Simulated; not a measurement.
# TiSeS (model structure): convergence and level of theory in optics, part 2 of 2

Settings are changed, step by step, from a base run on TiSeS (model structure). The cell was made here by substitution or stacking, whether or not such a phase is known.

DFT, PBE, plane-wave PAW, default files, scalar-relativistic, independent-particle optical response without local fields.

So far. Step 6 (Uniaxial strain, x +4.0 %): The strongest peak, at 1.26 eV before, now lies at 3.61 eV (another peak of like height takes the lead), at 1.9 times the base run's time.

### 7. Functional PBEsol

The cell stays as it is, so only the potential changes with the functional.

This step: DFT, PBEsol, plane-wave PAW, default files, scalar-relativistic, independent-particle optical response without local fields.

input.yaml reads:

```yaml
crystal:
  lattice:
    - [3.472207696, 5.1e-09, 0.0]
    - [-1.7361038524, 3.0070200694, 0.0]
    - [0.0, 0.0, 30.1856374017]
  atoms:
    - { symbol: Se, position: [0.0, 0.0, 0.3652322168] }
    - { symbol: Ti, position: [0.3333333333, 0.6666666667, 0.3112680934] }
    - { symbol: S, position: [0.6666666667, 0.3333333333, 0.2668640698] }
  periodic: [true, true, false]
kpoints:
  mp_grid: { grid: [12, 12, 1] }
scf:
  occupations: { method: fermi_dirac, width: 0.05 }
hamiltonian:
  xc: pbesol
  pseudopotentials: { kind: paw }
output:
  optics:
    e_range: [0, 12]
    de: 0.05
    sigma: 0.05
    drude_damping: 0.03
    nscf_kmesh: { grid: [21, 21, 1] }
    bands: { spectra_wanted_up_to: 12 }
```

Launch:

```console
> dft run input.yaml --threads 4 --pin off --max-ram 8192MiB --backend cpu --events-out ev --progress --plain --runs-dir out
```

Numbers of over 12 decimals in the logs are rounded to 6 here.

Output:

```text
[...]
Crystal: 3 atoms, lattice volume = 315.168 Å³
Basis set: ecut = 420 eV, 6155 PW (Γ)
Bands: 21, of which v1, the nominal top of the filled ones, is band 17 counted from 1 (16 counted from 0)
[...]
k-points: 19 of 144 (time reversal used)
[...]
SCF 1 converged in 12 iterations: F = -8786.671183 eV  dr2 = 2.41e-12
[...]
SCF converged after 12 iterations
Free energy (F): -8786.671183 eV
[...]
Fermi energy:    -5.524438 eV
[...]
(head of the table of spectra)
# intraband_term = drude
# n_periodic_directions = 2
[...]
# eps1_interband_at_0_completed(xx yy zz) = 16.467016 16.467016 2.580571
# k_sum = mesh_cells
# eps2_relative_error = 0.0021
# drude_weight_relative_error = 0.0065
# eps1_interband_at_0_relative_error = 0.0037
# f_sum_interband_n_eff(xx yy zz) = 17.704528 17.704528 17.985916
# f_sum_interband_n_eff_momentum_only(xx yy zz) = 17.428908 17.428908 17.736688
# fermi_ev = -5.494301
# fermi_mp_grid = 21 21 1
# fermi_mp_shift = 0 0 0
# occupation_method = fermi_dirac
# smearing_width_ev = 5e-2
# drude_damping_ev = 3e-2
[...]
# drude_plasma_energy_ev(xx yy zz) = 1.081604 1.081604 0.000000
# f_sum_intraband_n_eff(xx yy zz) = 0.267402 0.267402 0.000000
# f_sum_n_eff(xx yy zz) = 17.971930 17.971930 17.985916 of n_electrons = 34.000000
```

Wall time 73 s (4 threads of Intel Xeon Platinum 8488C (Sapphire Rapids), shared host); peak memory 2.1 GiB.

This step gave:

- strongest absorbance peak: 1.238 eV
- peak absorbance: 22.23 %
- bands summed: 61
- spectra valid up to: 18.22 eV
- program's estimate of the k-sum error in Im epsilon: 0.21 %
- electrons in the f-sum: 17.97

The absorbance of the free sheet has structure finer than the step of the table below, so its rows give means over 0.25 eV, whole bins alone (the curve runs from 0.3 to 12 eV). Peaks (eV: height): base run 1.250: 22.1, 3.350: 10.6, 3.850: 17.9, 4.350: 14.8, 5.500: 13.1, 7.600: 8.77, 10.100: 17.0; functional PBEsol 1.250: 22.0, 3.350: 10.5, 3.850: 17.6, 4.350: 14.7, 5.500: 12.3, 7.650: 9.63, 10.000: 15.7.

The runs together. Absorbance of the free sheet against photon energy; means over each step:

```csv
photon energy (eV),base run (%),functional PBEsol (%)
0.50,1.34,1.26
0.75,4.24,4.34
1.00,6.02,6.61
1.25,16.3,16.7
1.50,8.33,7.79
1.75,4.44,4.34
2.00,3.50,3.52
2.25,4.08,4.19
2.50,6.41,6.55
2.75,6.11,6.33
3.00,5.82,5.94
3.25,7.57,7.58
3.50,8.03,7.94
3.75,13.1,12.3
4.00,13.5,14.0
4.25,13.1,12.8
4.50,12.9,12.9
4.75,12.6,12.5
5.00,9.36,9.74
5.25,6.53,6.60
5.50,9.96,10.1
5.75,6.59,6.89
6.00,5.47,5.56
6.25,4.39,4.59
6.50,4.39,4.39
6.75,2.71,2.81
7.00,3.29,3.70
7.25,4.35,4.63
7.50,6.72,6.14
7.75,7.44,8.75
8.00,5.90,6.30
8.25,6.16,6.31
8.50,7.44,8.69
8.75,11.2,11.8
9.00,10.7,10.7
9.25,11.3,11.5
9.50,11.4,11.3
9.75,11.2,11.4
10.00,14.0,14.5
10.25,13.9,13.4
10.50,13.2,12.6
10.75,11.5,11.2
11.00,10.9,10.9
11.25,9.65,9.06
11.50,10.1,9.86
11.75,8.85,8.68
```

The strongest peak goes from 1.26 to 1.24 eV, at about the same cost.

### 8. Line width, 0.3 eV

Only the lines' width or shape changes, not the transitions.

This step: DFT, PBE, plane-wave PAW, default files, scalar-relativistic, independent-particle optical response without local fields.

input.yaml, as its differences from that of step 7:

```diff
@@ -15,3 +15,3 @@
 hamiltonian:
-  xc: pbesol
+  xc: pbe
   pseudopotentials: { kind: paw }
@@ -21,3 +21,3 @@
     de: 0.05
-    sigma: 0.05
+    sigma: 0.3
     drude_damping: 0.03
```

Output:

```text
[...]
Crystal: 3 atoms, lattice volume = 315.168 Å³
Basis set: ecut = 420 eV, 6155 PW (Γ)
Bands: 21, of which v1, the nominal top of the filled ones, is band 17 counted from 1 (16 counted from 0)
[...]
k-points: 19 of 144 (time reversal used)
[...]
SCF 1 converged in 12 iterations: F = -8874.468008 eV  dr2 = 1.46e-12
[...]
SCF converged after 12 iterations
Free energy (F): -8874.468008 eV
[...]
Fermi energy:    -5.464891 eV
[...]
(head of the table of spectra)
# intraband_term = drude
# n_periodic_directions = 2
[...]
# eps1_interband_at_0_completed(xx yy zz) = 8.633038 8.633038 2.578137
# k_sum = mesh_cells
# eps2_relative_error = 0.0003
# drude_weight_relative_error = 0.0071
# eps1_interband_at_0_relative_error = 0.0037
# f_sum_interband_n_eff(xx yy zz) = 17.862929 17.862929 18.120291
# f_sum_interband_n_eff_momentum_only(xx yy zz) = 17.569917 17.569917 17.855740
# fermi_ev = -5.437318
# fermi_mp_grid = 21 21 1
# fermi_mp_shift = 0 0 0
# occupation_method = fermi_dirac
# smearing_width_ev = 5e-2
# drude_damping_ev = 3e-2
[...]
# drude_plasma_energy_ev(xx yy zz) = 1.035174 1.035174 0.000000
# f_sum_intraband_n_eff(xx yy zz) = 0.244937 0.244937 0.000000
# f_sum_n_eff(xx yy zz) = 18.107867 18.107867 18.120291 of n_electrons = 34.000000
```

It took 74 s on 4 threads; peak memory 2.1 GiB; 4.7 min of CPU time.

Numbers from this step:

* strongest absorbance peak: 10.20 eV
* peak absorbance: 13.92 %
* bands summed: 66
* spectra valid up to: 18.29 eV
* program's estimate of the k-sum error in Im epsilon: 0.03 %
* electrons in the f-sum: 18.11

The absorbance of the free sheet has structure finer than the step of the table below, so its rows give means over 0.25 eV, whole bins alone (the curve runs from 0.3 to 12 eV). Peaks (eV: height): base run 1.250: 22.1, 3.350: 10.6, 3.850: 17.9, 4.350: 14.8, 5.500: 13.1, 7.600: 8.77, 10.100: 17.0; line width, 0.3 eV 1.300: 12.2, 4.000: 13.4, 10.200: 13.9.

The runs together. Table of absorbance of the free sheet by photon energy; means over each step:

```csv
photon energy (eV),base run (%),"line width, 0.3 eV (%)"
0.50,1.34,1.89
0.75,4.24,3.96
1.00,6.02,7.79
1.25,16.3,11.6
1.50,8.33,10.2
1.75,4.44,6.05
2.00,3.50,4.20
2.25,4.08,4.49
2.50,6.41,5.65
2.75,6.11,6.19
3.00,5.82,6.37
3.25,7.57,7.38
3.50,8.03,9.20
3.75,13.1,11.9
4.00,13.5,13.3
4.25,13.1,13.1
4.50,12.9,12.9
4.75,12.6,11.9
5.00,9.36,9.80
5.25,6.53,8.29
5.50,9.96,8.19
5.75,6.59,7.17
6.00,5.47,5.71
6.25,4.39,4.68
6.50,4.39,3.96
6.75,2.71,3.37
7.00,3.29,3.54
7.25,4.35,4.67
7.50,6.72,6.25
7.75,7.44,6.85
8.00,5.90,6.39
8.25,6.16,6.59
8.50,7.44,8.15
8.75,11.2,10.1
9.00,10.7,10.8
9.25,11.3,11.1
9.50,11.4,11.3
9.75,11.2,11.9
10.00,14.0,13.3
10.25,13.9,13.8
10.50,13.2,13.0
10.75,11.5,11.8
11.00,10.9,10.8
11.25,9.65,10.2
11.50,10.1,9.66
11.75,8.85,9.31
```

The strongest peak, at 1.26 eV before, now lies at 10.2 eV (another peak of like height takes the lead), at about the same cost.

### 9. What came out

```json
{
 "strongest absorbance peak": "1.26 eV",
 "peak absorbance": "22.3 %"
}
```

In the base run the highest peak of the absorbance, the carriers’ rise at the lowest energies apart, is 22.3 % of normally incident light, at 1.26 eV (E ∥ x, up to 12 eV). The carriers' damping of 0.03 eV is typed, not computed; it shapes the response at the lowest energies. The run has no spin polarisation; magnetic order or correlation, untested here, could change the spectrum. In the base run the cell is 30.2 Å high, and the in-plane polarisability is (ε − 1) times that height over 4π; a run in another cell uses its own height. The Fermi-Dirac width of 0.05 eV acts as an electron temperature of 580 K in the carriers' term.

[Logs are printed without paths, hosts, clocks, repeated set-up lines and the standing remarks that a program may print on its own settings, such as how far it seeks lower states.]

[Hosts, paths, dates, database ids (printed as entryN), source tags and the programs' standing remarks are cut or masked in the printed files.]
